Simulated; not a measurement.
# ZnO (P6_3mc): P_O, q = +1, part 3 of 3

How does the lattice of ZnO (P6_3mc) respond to P_O at charge +1, and which states lie at the filling edge? The model is a cell of 72 host atoms with 1 O taken out and 1 P put in.

Plane-wave PAW DFT, r2SCAN; relaxation and single points of a defect supercell at fixed charge in a uniform background.

So far. Step 2 (Relaxing the atoms, r2SCAN): After 60 cycles the residual stands at 0.40, against 0.13 at cycle 31 and a least value of 0.0023. The cap of 60 cycles in the input ended the loop.

## (4) Single point on the relaxed structure

Level of this step: plane-wave PAW DFT, r2SCAN; single point of a charged defect supercell on the structure relaxed with r2SCAN; PAW set soft_1.

The relaxed structure is kept and the sampling changed to a 2×2×2 shifted mesh. This run also reports how far each state near the gap is spread.

The sampling is now a 2×2×2 shifted mesh.

The input, qp1.point/input.yaml:

```yaml
crystal:
  checkpoint: "../qp1.relax_smeared.run"
  host: checkpoint
total_charge: 1
basis:
  ecutwfc: 500
  xc_grid: 2
hamiltonian:
  xc: r2scan
  pseudopotentials: { kind: paw, paw: { folder: soft_1 } }
kpoints:
  mp_grid: { grid: [2, 2, 2], shift: [0.5, 0.5, 0.5] }
scf:
  occupations: { method: fermi_dirac, width: 0.01 }
  max_iter: 60
output:
  forces: true
  eigenvalues: true
  charged_corrections:
    epsilon: [5.3, 5.3, 5.34]
    static_epsilon: [10.07, 10.07, 10.93]
    defect_position: [0.555556, 0.444444, 0.439946]
  eigenstates: { localisation: true }
  populations: true
  band_densities: [{ bands: [v1, v1] }, { bands: [c1, c1] }]
  write_density: true
  write_potential: true
  volumetric_format: npy
checkpoint:
  read: "../qp1.relax_smeared.run"
  write: "../qp1.point.run"
  compress: false
  write_wavefunctions: false
  write_every: 100000
```

Started as:

```bash
dft run input.yaml --threads 8 --pin off --max-ram 15073MiB --backend cpu --events-out ev --progress --plain --runs-dir out
```

Numbers of over 12 decimals in the logs are rounded to 6 here.

The program printed:

```text
[...]
crystal.checkpoint: the structure is that of <dir>, a `relax` run, at its step 10: its result, under r2scan at a charge of 1 e; 72 atoms read, 0 with a starting moment; crystal.structure_sha256 for this input is
[...]
Crystal: 72 atoms, lattice volume = 850.248 Å³
Basis set: ecut = 500 eV, 21561 PW (Γ), exchange–correlation on 144×144×160 points (8 copies of the dense FFT grid, shifted against one another)
Bands: 395, of which v1, the nominal top of the filled ones, is band 323 counted from 1 (322 counted from 0)
Symmetry: 1 space group operations
[...]
k-points: 4 of 8 (time reversal used)
[...]
Stability of the state it starts from, as read at its close in the unpolarized treatment: not read negative (Ritz values of 1 − χ₀K, real part plus size of imaginary part, from 0.99 to 1.1, by its mixing steps under no symmetry)
[...]
SCF iter  25: F=-140412.722695 eV  HF=-140412.722695 eV  |F-HF|=3.77e-8  |Δ(HF+E_count)|=   1.07e-8  Δρ=2.33e-6  dr2=5.85e-8  dr2_τ=6.55e-10  ethr=1.55e-11  ⟨swp⟩=15.2  Hψ=14155  notcnv=0
SCF 1 converged in 25 iterations: F = -140412.722695 eV  dr2 = 5.85e-8
[...]
SCF converged after 25 iterations
Free energy (F): -140412.722695 eV
[...]
Internal energy: -140412.712047 eV  (E = F + TS)
E sigma→0 (E₀):  -140412.717371 eV
Entropy (-TS):   -0.010649 eV (-0.148 meV/atom)
Fermi energy:    7.324975 eV
[...]
--- Forces (eV/Å), atoms counted from 1 ---
  atom   1  Zn    -0.01432932     0.01055597    -0.12087111
  atom   2  Zn     0.00546921     0.00989026     0.00105811
  [... 24 atoms left out ...]
  atom  27  O     -0.02704936    -0.04005379    -0.02081329
  [... 2 atoms left out ...]
  atom  30  Zn     0.22067498    -0.05097085     0.13706288
  [... 2 atoms left out ...]
  atom  33  Zn    -0.10035932     0.05051382     0.06360937
  [... 1 atom left out ...]
  atom  35  P     -0.04803673     0.02518372    -0.05263288
  atom  36  O     -0.09223322     0.03224100    -0.19131648
  atom  37  Zn    -0.01667870     0.00514242    -0.01296359
  atom  38  Zn     0.06067458    -0.01419870    -0.11593344
  [... 20 atoms left out ...]
  atom  59  O      0.02301590     0.05824027    -0.00736765
  [... 2 atoms left out ...]
  atom  62  Zn     0.15144825    -0.15989415     0.14023601
  [... 1 atom left out ...]
  atom  64  O      0.01929962     0.03468065    -0.02085623
  [... 8 atoms left out ...]
  max |Σ_I F_I| component: 4.30e-3 eV/Å
[...]
F Makov-Payne    = n/a  (the rows are of the electrons' constant alone; dft place-levels tells what screens the charge)
[...]
--- Band table (eV) ---
[...]
[... further k-points left out ...]
--- Löwdin populations: 72 sites ---
  site symbol       q [e]
     0     Zn     10.5084
     1     Zn     10.5126
  [... 24 atoms left out ...]
    26      O      7.2768
  [... 2 atoms left out ...]
    29     Zn     10.5302
  [... 2 atoms left out ...]
    32     Zn     10.5319
  [... 1 atom left out ...]
    34      P      6.0488
    35      O      7.2591
    36     Zn     10.5124
    37     Zn     10.5342
  [... 20 atoms left out ...]
    58      O      7.2776
  [... 2 atoms left out ...]
    61     Zn     10.5310
  [... 1 atom left out ...]
    63      O      7.2826
  [... 8 atoms left out ...]
  spilling = 0.009168 (of n_electrons = 646.000000)
--- Band densities, each state counted as filled ---
  window                                       electrons  max residual (eV)  cut levels
  bands: [v1, v1]                               2.000000             3.2e-9           0
  bands: [c1, c1]                               2.000000             2.6e-7           0
```

Run time: 3.4 min. Hardware: 8 threads of Arm Neoverse V1, shared host; peak memory 7.6 GiB.

Under r2SCAN at a 2×2×2 shifted mesh the largest force component on this structure is 0.22 eV/Å, so it isn't at rest in these settings.

From eigenstates.tsv, first k-point; energies on the run's zero. The participation number counts the atoms that a state is spread over, of 72; bands count from 0.

| spin | band | energy (eV) | occupation | participation | largest share on | share |
| --- | --- | --- | --- | --- | --- | --- |
| both | 317 | 6.624 | 2.00 | 53.1 | O44 | 0.03 |
| both | 318 | 6.636 | 2.00 | 50.0 | O31 | 0.04 |
| both | 319 | 6.742 | 2.00 | 54.4 | O51 | 0.03 |
| both | 320 | 6.831 | 2.00 | 47.0 | O23 | 0.04 |
| both | 321 | 7.032 | 2.00 | 8.6 | P35 | 0.30 |
| both | 322 | 7.270 | 1.99 | 8.2 | P35 | 0.30 |
| both | 323 | 7.369 | 0.02 | 7.0 | P35 | 0.34 |
| both | 324 | 9.811 | 0.00 | 70.7 | O24 | 0.02 |
| both | 325 | 10.626 | 0.00 | 59.8 | O48 | 0.03 |
| both | 326 | 10.732 | 0.00 | 57.4 | Zn37 | 0.03 |
| both | 327 | 10.964 | 0.00 | 67.3 | O20 | 0.02 |

Löwdin populations of the atoms near the centre, and their excess over far atoms of the same element, which can also hold differences between inequivalent host sites (the log counts sites from 0):

| atom | distance from the centre (Å) | electrons | excess |
| --- | --- | --- | --- |
| P35 | 0.07 | 6.049 | - |
| Zn62 | 2.21 | 10.531 | 0.019 |
| Zn30 | 2.22 | 10.530 | 0.018 |
| Zn38 | 2.27 | 10.534 | 0.023 |
| Zn33 | 2.32 | 10.532 | 0.020 |
| O36 | 3.18 | 7.259 | -0.051 |
| Zn37 | 3.19 | 10.512 | 0.001 |
| O59 | 3.23 | 7.278 | -0.032 |

Valence density in the ac plane at fractional y = 0.444, through the centre, with atoms of Zn and O and P within 0.45 Å of it. It is the smooth field of the valence electrons, not physical close to the nuclei.

Ten steps, logarithmic in the rise over the least value, from '_' (0 e/Å³) to '@' (31 e/Å³), each cell a mean:
```
........--++**==::........--++**==::........--++**==::
..____..--****++::..____..--****++::..____..--****++::
________::--==--..________::====--..________::====--..
________..::::..__________..::::..__________..::::..__
______..::++**--..________::====--..________::==++--..
..____..==@@@@**::..____..==%%@@**::______..--%%@@##::
........--####==..........--##%%++::........--##%%++::
..........::::..__..........----::............::--::..
______________________________________________________
______________________________________________________
____________________________....______________________
..........----::............::::....________..::--::..
........--++**==::..__....::::..::....____..--++**==::
______..==****++::______..::..__::::..____..--****++::
________::====--..______..::::::::..________::====--..
________..::::..__________..::::::..________..::::..__
________::==++--..________..::::::..________::==++--..
______..--%%@@##::..______::==**++::______..--%%@@##::
........--##%%**::........--##@@%%--........--##%%**::
..........::--::..........::++##++::..........::--::..
____________________....____..::....__....____________
______________________________________________________
______________________________________________________
..........----::............::::::..__....__..::::::..
```
Columns run along a (9.7 Å), rows up along c (10.4 Å). Atoms in or near the plane, at fractional coordinates: Zn at (0.22, 0.25), O at (0.22, 0.44), Zn at (0.21, 0.76), O at (0.22, 0.95), Zn at (0.56, 0.22), P at (0.55, 0.43), Zn at (0.55, 0.75), O at (0.56, 0.94), Zn at (0.89, 0.25), O at (0.89, 0.44), Zn at (0.89, 0.75), O at (0.89, 0.94).

Electrostatic potential energy in the ac plane at fractional y = 0.444, through the centre, with atoms of Zn and O and P within 0.45 Å of it. With pseudopotentials it is smooth inside the atoms' cores, unlike the true potential.

Ten even steps from '_' (-53 eV) to '@' (12 eV), each cell a mean:
```
@@%%%%@@##----++%%@@%%%%@@##==--++@@@@%%%%@@%%==--++%%
@@@@@@@@##--::++%%@@@@@@@@##--::==%%@@@@@@@@##--::==%%
@@@@@@@@@@##**%%@@@@@@@@@@@@**++##@@@@@@@@@@@@**++##@@
@@@@@@@@@@####%%@@@@@@@@@@@@%%%%@@@@@@@@@@@@@@%%%%%%@@
@@@@@@%%++::..==%%@@@@@@@@**==--++%%@@@@@@@@**--::==%%
@@@@@@##--____::**@@@@@@%%--____..**@@@@@@%%==____..++
@@@@@@%%==....--##@@@@@@%%==____::##@@@@@@%%++..__::**
@@@@@@@@%%****%%@@@@@@@@@@##++==**%%@@@@@@@@%%**++**@@
@@@@@@@@@@@@@@@@@@@@@@@@@@@@@@@@@@@@@@@@@@@@@@@@@@@@@@
@@@@@@@@@@@@@@@@@@@@@@@@@@@@@@@@@@@@@@@@@@@@@@@@@@@@@@
@@@@@@@@@@@@@@@@@@@@@@@@@@@@@@@@@@@@@@@@@@@@@@@@@@@@@@
@@%%%%@@@@%%%%@@@@@@@@@@@@%%****##%%@@@@@@@@@@%%%%@@@@
@@%%%%@@##==--++@@@@@@@@%%++::::--##@@@@@@@@##==--++@@
@@@@@@@@**--::++@@@@@@@@##--....::**@@@@@@@@##--::==%%
@@@@@@@@@@****%%@@@@@@@@%%**--::++%%@@@@@@@@@@**++##@@
@@@@@@@@@@%%%%%%@@@@@@@@@@%%####%%@@@@@@@@@@@@%%%%%%@@
@@@@@@@@##--::==##@@@@@@@@@@##**##@@@@@@@@@@**--::==%%
@@@@@@%%==____..++@@@@@@@@##--..::**@@@@@@%%==____..**
@@@@@@%%++..__::**@@@@@@@@++______==%%@@@@%%==..__::**
@@@@@@@@%%**++**%%@@@@@@@@**::..::**@@@@@@@@%%**++**@@
@@@@@@@@@@@@@@@@@@@@@@@@@@@@##**##@@@@@@@@@@@@@@@@@@@@
@@@@@@@@@@@@@@@@@@@@@@@@@@@@@@@@@@@@@@@@@@@@@@@@@@@@@@
@@@@@@@@@@@@@@@@@@@@@@@@@@@@@@@@@@@@@@@@@@@@@@@@@@@@@@
@@%%%%@@@@%%##@@@@@@%%%%@@@@@@%%@@@@@@%%%%@@@@@@%%@@@@
```
Columns run along a (9.7 Å; values clipped at the 3rd and 97th percentile), rows up along c (10.4 Å). Atoms in or near the plane, at fractional coordinates: Zn at (0.22, 0.25), O at (0.22, 0.44), Zn at (0.21, 0.76), O at (0.22, 0.95), Zn at (0.56, 0.22), P at (0.55, 0.43), Zn at (0.55, 0.75), O at (0.56, 0.94), Zn at (0.89, 0.25), O at (0.89, 0.44), Zn at (0.89, 0.75), O at (0.89, 0.94).

From the caveats of place-levels on the r2SCAN run of this state at a 2×2×2 shifted mesh, each cut to its opening words:

- charge +1: its displacements don't fall off away from the defect: farther atoms stand 0.037 Å off the host's places

## (5) Results

```
charge                                                                 : +1
total moment                                                           : none, the run has no spin polarisation
energy over the lowest state of this charge, uncorrected               : 0.32 eV
energy gained in the first finished relaxation of this state as set up : 3.47 eV, from the randomly displaced start
largest displacement from the ideal sites                              : 0.36 Å
neighbours of P35                                                      : Zn 2.25, Zn 2.25, Zn 2.26, Zn 2.26, O 3.11, O 3.22, O 3.23, Zn 3.25, O 3.27, O 3.27 Å
correction by place-levels, image charge and alignment (r2SCAN)        : 0.30 eV
move of P35 off its site                                               : 0.07 Å
states at the filling edge                                             : filled in part
```

What this shows: At charge +1 the cell relaxes by 3.47 eV from its start (a figure that depends in part on that start) in its first finished relaxation; after the last one (r2SCAN) atoms stand up to 0.36 Å from the ideal sites. place-levels (r2SCAN) holds charge +1 at 2 μB (lowest) and 0 μB (0.30 eV over the lowest), and puts (+1/0) at 0.34 eV above the valence top, with a gap of 1.23 eV. Another run of this charge, with another spin or start, lies 0.32 eV lower under r2SCAN at a 2×2×2 shifted mesh, so this is not the ground state. The energy fell by 3.467 eV from the randomly displaced start; against the sites as typed, Zn33 ends farthest off, by 0.36 Å, once the mean shift is taken out. Under r2SCAN at a 2×2×2 shifted mesh, some levels at the filling edge are filled in part, under a smearing of 0.01 eV. Fixed occupations did not converge here, and a width of 0.01 eV did. What this leaves open: r2SCAN makes the gap too small and tends to spread out bound carriers; force components of up to 0.22 eV/Å remain in a run at the final settings.

[Logs are printed without paths, hosts, clocks, repeated set-up lines and the standing remarks that a program may print on its own settings, such as how far it seeks lower states.]

[Hosts, paths, dates, database ids (printed as entryN), source tags and the programs' standing remarks are cut or masked in the printed files.]

[A defect's name tells the site on which it was built; relaxed atoms can leave that site.]

[For some hosts the program warned that the k-mesh of the response run may be too coarse for force constants and the static dielectric constant; such warnings are not shown here.]
